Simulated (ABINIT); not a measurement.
## CaF2 (Fluorite): one start, several treatments of the self-energy

Wanted: the gap of CaF2 (Fluorite) under several approximations, with cost.

Method: PBE and many-body steps on it, plane waves, in ABINIT 10.8.3.

### Step 1. Starting point

It takes space group Fm-3m (No. 225, cubic). Conventional cell: a = 5.462 Å, b = 5.462 Å, c = 5.462 Å, α = 90.00°, β = 90.00°, γ = 90.00°. Nearest to Ca lie 8 F at 2.37 Å. Nearest to F lie 4 Ca at 2.37 Å. Farther neighbours and most contacts between anions are not listed.

The cell and positions come from the Crystallography Open Database and are kept as given unless a step says otherwise.

### Step 2. Empty states on the mesh, 6×6×6 mesh, 141 bands

This step: ABINIT 10.8.3; DFT, PBE, plane waves, norm-conserving pseudopotentials.

The sums over transitions need many empty states on a uniform mesh; this step solves for them.

File run.abi:

```
acell 3*1.0 Angstrom
rprim 
  -0.000000000000 2.731000000000 2.731000000000
  2.731000000000 0.000000000000 2.731000000000
  2.731000000000 2.731000000000 -0.000000000000
ntypat 2
znucl 20 9
natom 3
typat 1 2 2
xred 
  0.000000000000 0.000000000000 0.000000000000
  0.250000000000 0.250000000000 0.250000000000
  0.750000000000 0.750000000000 0.750000000000
pp_dirpath "pseudos"
pseudos "Ca.upf, F.upf"
ecut 36
ngkpt 6 6 6
nshiftk 1
shiftk 0 0 0
kptopt 1
chksymbreak 0
irdden 1
istwfk *1
nband 141
prtvol 0
optdriver 6
gwr_task "HDIAGO"
paral_kgb 0
occopt 1
indata_prefix "in"
outdata_prefix "out"
tmpdata_prefix "tmp"
```

Launch:

```bash
$ OMP_NUM_THREADS=1 mpirun -n 8 abinit run.abi > log
```

The log of the run:

```text
.Version 10.8.3 of ABINIT. v10.8.2 released Aug 2026.

 Symmetries : space group Fm -3 m (#225); Bravais cF (face-center cubic)
[... echo of the input left out ...]
== DATASET  1 ==================================================================
-   mpi_nproc: 8, omp_nthreads: 1 (-1 if OMP is not activated)

--- !DatasetInfo
iteration_state: {dtset: 1, }
dimensions: {natom: 3, nkpt: 16, mband: 141, nsppol: 1, nspinor: 1, nspden: 1, mpw: 2874, }
cutoff_energies: {ecut:  36.0, pawecutdg:  -1.0, }
[...]
Indirect band gap semiconductor
 Fundamental gap:     7.332 (eV)
   VBM:     1.210 (eV) at k: [ 5.0000E-01,  5.0000E-01,  0.0000E+00]
   CBM:     8.542 (eV) at k: [ 0.0000E+00,  0.0000E+00,  0.0000E+00]
 Direct gap:         7.585 (eV) at k: [ 0.0000E+00,  0.0000E+00,  0.0000E+00]

== END DATASET(S) ==============================================================
================================================================================

 -outvars: echo values of variables after computation  --------
           etotal      0.0000000000E+00
            nband         141
             nkpt          16
          spgroup         225
 [... the other variables as echoed above ...]

 Calculation completed.
```

Run time: 45 s. Hardware: 8 MPI ranks of Intel Xeon Platinum 8259CL at 2.50GHz (Skylake/Cascade Lake), shared host; peak memory 4 GiB.

Numbers from this step:

| Quantity | Value |
| --- | --- |
| gap | 7.332 eV |
| k of the valence top | 0.5, 0.5, 0 |
| k of the conduction bottom | 0, 0, 0 |
| least direct gap | 7.585 eV |
| k points computed | 16 |
| lowest point of the top converged band, above the valence top | 111.6857 eV |

On this mesh the gap is 7.332 eV.

The density comes from a self-consistent run that is not shown.

### Step 3. Screening, 6×6×6 mesh, 133 bands, screening to 190.5 eV

The RPA dielectric matrix is built and inverted for each q.

This step: RPA screening on PBE, plane waves, norm-conserving pseudopotentials.

run.abi, as its differences from that of step 2:

```diff
@@ -21,10 +21,11 @@
 chksymbreak 0
-irdden 1
 istwfk *1
-nband 141
-prtvol 0
-optdriver 6
-gwr_task "HDIAGO"
-paral_kgb 0
 occopt 1
+irdwfk 1
+optdriver 3
+nband 133
+ecuteps 7
+inclvkb 2
+awtr 1
+symchi 1
 indata_prefix "in"
```

The log of the run:

```text
.Version 10.8.3 of ABINIT. v10.8.2 released Aug 2026.

 Symmetries : space group Fm -3 m (#225); Bravais cF (face-center cubic)
[... echo of the input left out ...]
== DATASET  1 ==================================================================
-   mpi_nproc: 8, omp_nthreads: 1 (-1 if OMP is not activated)

--- !DatasetInfo
iteration_state: {dtset: 1, }
dimensions: {natom: 3, nkpt: 16, mband: 133, nsppol: 1, nspinor: 1, nspden: 1, mpw: 2874, }
cutoff_energies: {ecut:  36.0, pawecutdg:  -1.0, }
electrons: {nelect:   2.40000000E+01, charge:   0.00000000E+00, occopt:   1.00000000E+00, tsmear:   1.00000000E-02, }

 SCREENING: Calculation of the susceptibility and dielectric matrices

 Based on a program developped by R.W. Godby, V. Olevano, G. Onida, and L. Reining.
 Incorporated in ABINIT by V. Olevano, G.-M. Rignanese, and M. Torrent.
.Using double precision arithmetic ; gwpc =  8

[... cell and pseudopotentials left out ...]
--------------------------------------------------------------------------------

 ==== K-mesh for the wavefunctions ====
 Number of points in the irreducible wedge :    16
[... list of points left out ...]
 Together with 48 symmetry operations and time-reversal symmetry
 yields   216 points in the full Brillouin Zone.

 ==== Q-mesh for the screening function ====
 Number of points in the irreducible wedge :    16
[... list of points left out ...]
 Together with 48 symmetry operations and time-reversal symmetry
 yields   216 points in the full Brillouin Zone.

 setmesh: FFT mesh size selected  =    30x   30x   30
          total number of points  =        27000

 vcoul_init : cutoff-mode = AUXILIARY_FUNCTION
 q-points for optical limit:   1
     1)      0.000010    0.000020    0.000030

- screening: taking advantage of time-reversal symmetry
- Maximum band index for partially occupied states nbvw = 12
- Remaining bands to be divided among processors   nbcw = 121
- Number of bands treated by each node ~15

 Number of electrons calculated from density =   24.0000; Expected =   24.0000
 average of density, n =  0.087301
 r_s =    1.3984
 omega_plasma =   28.5013 [eV]

 calculating chi0 at frequencies [eV] :
  1    0.000000E+00    0.000000E+00
  2    0.000000E+00    2.850135E+01

--------------------------------------------------------------------------------
  q-point number  1        q = ( 0.000000, 0.000000, 0.000000) [r.l.u.]
--------------------------------------------------------------------------------
[... chi0 elements left out ...]
 For q-point:  0.000010 0.000020 0.000030
  dielectric constant =   2.1793
  dielectric constant without local fields =   2.3639

  Average fulfillment of the sum rule on Im[epsilon] for q-point    1 :     68.27  [%]
[... wings left out ...]
  q-point number  2        q = ( 0.166667, 0.000000, 0.000000) [r.l.u.]
--------------------------------------------------------------------------------
[... chi0 elements left out ...]
  Average fulfillment of the sum rule on Im[epsilon] for q-point    2 :     79.61  [%]

 [... 14 further q-points ...]
```

Run time: 4.2 min. Hardware: 8 MPI ranks; peak memory 2.6 GiB; 34 min of CPU time.

Numbers from this step:

| Property | Result |
| --- | --- |
| ε∞ with local fields, on this mesh, along the program's q direction | 2.179 |
| the same without local fields | 2.364 |
| plasma frequency | 28.50 eV |
| plane waves in the screening matrix | 259 |

Local fields lower ε∞ by 8 %.

### Step 4. G0W0, Godby-Needs plasmon pole

The self-energy is evaluated for the states that the input lists, and the levels follow from it, in one-shot runs by the linearised quasiparticle equation.

This step: G0W0 on PBE, plane waves, norm-conserving pseudopotentials.

run.abi, as its differences from that of step 3:

```diff
@@ -24,8 +24,17 @@
 irdwfk 1
-optdriver 3
+optdriver 4
 nband 133
+gwcalctyp 0
+ecutsigx 36
+symsigma 1
+nkptgw 2
+kptgw 
+  0.5000000000 0.5000000000 0.0000000000
+  0.0000000000 0.0000000000 0.0000000000
+bdgw 
+  10 14
+  10 15
 ecuteps 7
-inclvkb 2
-awtr 1
-symchi 1
+irdscr 1
+ppmodel 1
 indata_prefix "in"
```

The log of the run:

```text
.Version 10.8.3 of ABINIT. v10.8.2 released Aug 2026.

 Symmetries : space group Fm -3 m (#225); Bravais cF (face-center cubic)
[... echo of the input left out ...]
== DATASET  1 ==================================================================
-   mpi_nproc: 8, omp_nthreads: 1 (-1 if OMP is not activated)

--- !DatasetInfo
iteration_state: {dtset: 1, }
dimensions: {natom: 3, nkpt: 16, mband: 133, nsppol: 1, nspinor: 1, nspden: 1, mpw: 2874, }
cutoff_energies: {ecut:  36.0, pawecutdg:  -1.0, }
electrons: {nelect:   2.40000000E+01, charge:   0.00000000E+00, occopt:   1.00000000E+00, tsmear:   1.00000000E-02, }

 SIGMA: Calculation of the GW corrections

 Based on a program developped by R.W. Godby, V. Olevano, G. Onida, and L. Reining.
 Incorporated in ABINIT by V. Olevano, G.-M. Rignanese, and M. Torrent.
.Using double precision arithmetic ; gwpc =  8

[... cell and pseudopotentials left out ...]
--------------------------------------------------------------------------------

 ==== K-mesh for the wavefunctions ====
 Number of points in the irreducible wedge :    16
[... list of points left out ...]
 Together with 48 symmetry operations and time-reversal symmetry
 yields   216 points in the full Brillouin Zone.

 ==== Q-mesh for screening function ====
 Number of points in the irreducible wedge :    16
[... list of points left out ...]
 Together with 48 symmetry operations and time-reversal symmetry
 yields   216 points in the full Brillouin Zone.

 vcoul_init : cutoff-mode = AUXILIARY_FUNCTION
 q-points for optical limit:   1
     1)      0.000010    0.000020    0.000030
 setmesh: FFT mesh size selected  =    40x   40x   40
          total number of points  =        64000

 Number of electrons calculated from density =   24.0000; Expected =   24.0000
 average of density, n =  0.087301
 r_s =    1.3984
 omega_plasma =   28.5013 [eV]

 === KS Band Gaps ===
  >>>> For spin  1
   Minimum direct gap =   7.5850 [eV], located at k-point      :   0.0000  0.0000  0.0000
   Fundamental gap    =   7.3322 [eV], Top of valence bands at :   0.5000  0.5000  0.0000
                                       Bottom of conduction at :   0.0000  0.0000  0.0000
 SIGMA fundamental parameters:
 PLASMON POLE MODEL  1
 number of plane-waves for SigmaX                 2741
 number of plane-waves for SigmaC and W            259
 number of plane-waves for wavefunctions          2741
 number of bands                                   133
 number of independent spin polarizations            1
 number of spinorial components                      1
 number of k-points in IBZ                          16
 number of q-points in IBZ                          16
 number of symmetry operations                      48
 number of k-points in BZ                          216
 number of q-points in BZ                          216
 number of frequencies for dSigma/dE                 9
 frequency step for dSigma/dE [eV]                0.25
 number of omega for Sigma on real axis              0
 max omega for Sigma on real axis  [eV]           0.00
 zcut for avoiding poles [eV]                     0.10

 EPSILON^-1 parameters (SCR file):
 dimension of the eps^-1 matrix on file            259
 dimension of the eps^-1 matrix used               259
 number of plane-waves for wavefunctions          2741
 number of bands                                   133
 number of q-points in IBZ                          16
 number of frequencies                               2
 number of real frequencies                          1
 number of imag frequencies                          1

 matrix elements of self-energy operator (all in [eV])

 Perturbative Calculation

--- !SelfEnergy_ee
iteration_state: {dtset: 1, }
kpoint     : [   0.500,    0.500,    0.000, ]
spin       : 1
KS_gap     :    8.145
QP_gap     :   12.498
Delta_QP_KS:    4.353
data: !SigmaeeData |
     Band     E0 <VxcDFT>   SigX SigC(E0)      Z dSigC/dE  Sig(E)    E-E0       E
       10   0.851 -22.573 -30.137   4.972   0.814  -0.228 -24.684  -2.112  -1.261
       11   0.851 -22.573 -30.137   4.972   0.814  -0.228 -24.684  -2.112  -1.261
       12   1.210 -23.182 -30.767   5.057   0.814  -0.229 -25.239  -2.057  -0.848
       13   9.354 -13.312  -7.386  -3.307   0.877  -0.141 -11.016   2.296  11.650
       14  10.751 -15.901  -8.408  -3.915   0.873  -0.146 -12.779   3.122  13.873

--- !SelfEnergy_ee
iteration_state: {dtset: 1, }
kpoint     : [   0.000,    0.000,    0.000, ]
spin       : 1
KS_gap     :    7.585
QP_gap     :   10.623
Delta_QP_KS:    3.038
data: !SigmaeeData |
     Band     E0 <VxcDFT>   SigX SigC(E0)      Z dSigC/dE  Sig(E)    E-E0       E
       10   0.957 -22.744 -30.353   4.999   0.814  -0.228 -24.870  -2.126  -1.169
       11   0.957 -22.744 -30.353   4.999   0.814  -0.228 -24.870  -2.126  -1.169
       12   0.957 -22.744 -30.353   4.999   0.814  -0.228 -24.870  -2.126  -1.169
       13   8.542  -9.286  -5.120  -3.141   0.890  -0.124  -8.373   0.912   9.454
       14  10.399 -14.763  -7.265  -3.970   0.875  -0.143 -11.677   3.086  13.485
       15  10.399 -14.763  -7.265  -3.970   0.875  -0.143 -11.677   3.086  13.485

== END DATASET(S) ==============================================================
================================================================================

 -outvars: echo values of variables after computation  --------
           etotal      0.0000000000E+00
            nband         133
             nkpt          16
          spgroup         225
 [... the other variables as echoed above ...]

 Calculation completed.
```

Wall time 25 s (8 MPI ranks); peak memory 2.5 GiB.

This step gave:

```yaml
g0w0_gap_on_the_points_computed: 10.30 eV
starting_gap_on_the_mesh: 7.332 eV
k_of_the_valence_top: 0.5, 0.5, 0
k_of_the_conduction_bottom: 0, 0, 0
z_at_the_valence_top: 0.814
z_at_the_conduction_bottom: 0.89
least_direct_g0w0_gap_on_the_computed_points: 10.62 eV
```

The gap on the mesh goes from 7.33 eV to 10.30 eV, a correction of +2.97 eV.

### Step 5. G0W0, Hybertsen-Louie plasmon pole

run.abi, as its differences from that of step 4:

```diff
@@ -38,3 +38,3 @@
 irdscr 1
-ppmodel 1
+ppmodel 2
 indata_prefix "in"
```

The log of the run:

```text
.Version 10.8.3 of ABINIT. v10.8.2 released Aug 2026.

 Symmetries : space group Fm -3 m (#225); Bravais cF (face-center cubic)
[... echo of the input left out ...]
== DATASET  1 ==================================================================
-   mpi_nproc: 8, omp_nthreads: 1 (-1 if OMP is not activated)

--- !DatasetInfo
iteration_state: {dtset: 1, }
dimensions: {natom: 3, nkpt: 16, mband: 133, nsppol: 1, nspinor: 1, nspden: 1, mpw: 2874, }
cutoff_energies: {ecut:  36.0, pawecutdg:  -1.0, }
electrons: {nelect:   2.40000000E+01, charge:   0.00000000E+00, occopt:   1.00000000E+00, tsmear:   1.00000000E-02, }

 SIGMA: Calculation of the GW corrections

 Based on a program developped by R.W. Godby, V. Olevano, G. Onida, and L. Reining.
 Incorporated in ABINIT by V. Olevano, G.-M. Rignanese, and M. Torrent.
.Using double precision arithmetic ; gwpc =  8

[... cell and pseudopotentials left out ...]
--------------------------------------------------------------------------------

 ==== K-mesh for the wavefunctions ====
 Number of points in the irreducible wedge :    16
[... list of points left out ...]
 Together with 48 symmetry operations and time-reversal symmetry
 yields   216 points in the full Brillouin Zone.

 ==== Q-mesh for screening function ====
 Number of points in the irreducible wedge :    16
[... list of points left out ...]
 Together with 48 symmetry operations and time-reversal symmetry
 yields   216 points in the full Brillouin Zone.

 vcoul_init : cutoff-mode = AUXILIARY_FUNCTION
 q-points for optical limit:   1
     1)      0.000010    0.000020    0.000030
 setmesh: FFT mesh size selected  =    40x   40x   40
          total number of points  =        64000

 Number of electrons calculated from density =   24.0000; Expected =   24.0000
[...]
number of omega for Sigma on real axis              0
 max omega for Sigma on real axis  [eV]           0.00
 zcut for avoiding poles [eV]                     0.10

 EPSILON^-1 parameters (SCR file):
 dimension of the eps^-1 matrix on file            259
 dimension of the eps^-1 matrix used               259
 number of plane-waves for wavefunctions          2741
 number of bands                                   133
 number of q-points in IBZ                          16
 number of frequencies                               2
 number of real frequencies                          1
 number of imag frequencies                          1

 matrix elements of self-energy operator (all in [eV])

 Perturbative Calculation

--- !SelfEnergy_ee
iteration_state: {dtset: 1, }
kpoint     : [   0.500,    0.500,    0.000, ]
spin       : 1
KS_gap     :    8.145
QP_gap     :   13.148
Delta_QP_KS:    5.003
data: !SigmaeeData |
     Band     E0 <VxcDFT>   SigX SigC(E0)      Z dSigC/dE  Sig(E)    E-E0       E
       10   0.851 -22.573 -30.137   4.239   0.878  -0.139 -25.492  -2.919  -2.068
       11   0.851 -22.573 -30.137   4.239   0.878  -0.139 -25.492  -2.919  -2.068
       12   1.210 -23.182 -30.767   4.326   0.877  -0.140 -26.041  -2.859  -1.650
[...]
--- !SelfEnergy_ee
iteration_state: {dtset: 1, }
kpoint     : [   0.000,    0.000,    0.000, ]
spin       : 1
KS_gap     :    7.585
QP_gap     :   11.225
Delta_QP_KS:    3.640
data: !SigmaeeData |
     Band     E0 <VxcDFT>   SigX SigC(E0)      Z dSigC/dE  Sig(E)    E-E0       E
[...]
14  10.399 -14.763  -7.265  -4.242   0.904  -0.107 -11.821   2.942  13.342
       15  10.399 -14.763  -7.265  -4.242   0.904  -0.107 -11.821   2.942  13.342

== END DATASET(S) ==============================================================
================================================================================

 -outvars: echo values of variables after computation  --------
           etotal      0.0000000000E+00
            nband         133
             nkpt          16
          spgroup         225
 [... the other variables as echoed above ...]

 Calculation completed.
```

Wall time 26 s (8 MPI ranks); peak memory 2.4 GiB.

This step gave:

* G0W0 gap on the points computed: 10.91 eV
* starting gap on the mesh: 7.332 eV
* k of the valence top: 0.5, 0.5, 0
* k of the conduction bottom: 0, 0, 0
* Z at the valence top: 0.877
* Z at the conduction bottom: 0.918
* least direct G0W0 gap on the computed points: 11.23 eV

Against G0W0 in ABINIT (6×6×6 mesh, 133 bands, screening to 190.5 eV, Godby-Needs plasmon pole), the gap moves by +0.603 eV.

### Step 6. G0W0, von der Linden-Horsch plasmon pole

run.abi, as its differences from that of step 5:

```diff
@@ -38,3 +38,3 @@
 irdscr 1
-ppmodel 2
+ppmodel 3
 indata_prefix "in"
```

The log of the run:

```text
.Version 10.8.3 of ABINIT. v10.8.2 released Aug 2026.

 Symmetries : space group Fm -3 m (#225); Bravais cF (face-center cubic)
[... echo of the input left out ...]
== DATASET  1 ==================================================================
-   mpi_nproc: 8, omp_nthreads: 1 (-1 if OMP is not activated)

--- !DatasetInfo
iteration_state: {dtset: 1, }
dimensions: {natom: 3, nkpt: 16, mband: 133, nsppol: 1, nspinor: 1, nspden: 1, mpw: 2874, }
cutoff_energies: {ecut:  36.0, pawecutdg:  -1.0, }
[...]
Band     E0 <VxcDFT>   SigX SigC(E0)      Z dSigC/dE  Sig(E)    E-E0       E
[...]
14  10.399 -14.763  -7.265  -4.227   0.925  -0.081 -11.736   3.027  13.427
       15  10.399 -14.763  -7.265  -4.227   0.925  -0.081 -11.736   3.027  13.427

== END DATASET(S) ==============================================================
================================================================================

 -outvars: echo values of variables after computation  --------
           etotal      0.0000000000E+00
            nband         133
             nkpt          16
          spgroup         225
 [... the other variables as echoed above ...]

 Calculation completed.
```

Run time: 18 s. Hardware: 8 MPI ranks; peak memory 2.2 GiB.

Numbers from this step:

* G0W0 gap on the points computed: 10.54 eV
* starting gap on the mesh: 7.332 eV
* k of the valence top: 0.5, 0.5, 0
* k of the conduction bottom: 0, 0, 0
* least direct G0W0 gap on the computed points: 10.88 eV

Against G0W0 in ABINIT (6×6×6 mesh, 133 bands, screening to 190.5 eV, Godby-Needs plasmon pole), the gap moves by +0.235 eV.

[end of part 1 of 3]

[Paths, hosts, dates, memory and timing lines, banners, echoed tables and standing remarks are left out of the program output.]

[Logs are printed without paths, hosts, clocks, repeated set-up lines and the standing remarks that a program may print on its own settings, such as how far it seeks lower states.]

[Runs of the session that timed out or met a known fault of the program may be left out.]

[Hosts, paths, dates, database ids (printed as entryN), source tags and the programs' standing remarks are cut or masked in the printed files.]

[G0W0 gaps are taken among the corrected bands and points alone; a level outside them can change the order at an edge.]

[Where the unnamed code stands beside ABINIT at settings called matched, ABINIT's density can come from a denser mesh and the files from another edition; pairs whose starting gaps differed by over 0.03 eV were left out, so agreement reads better than it is.]
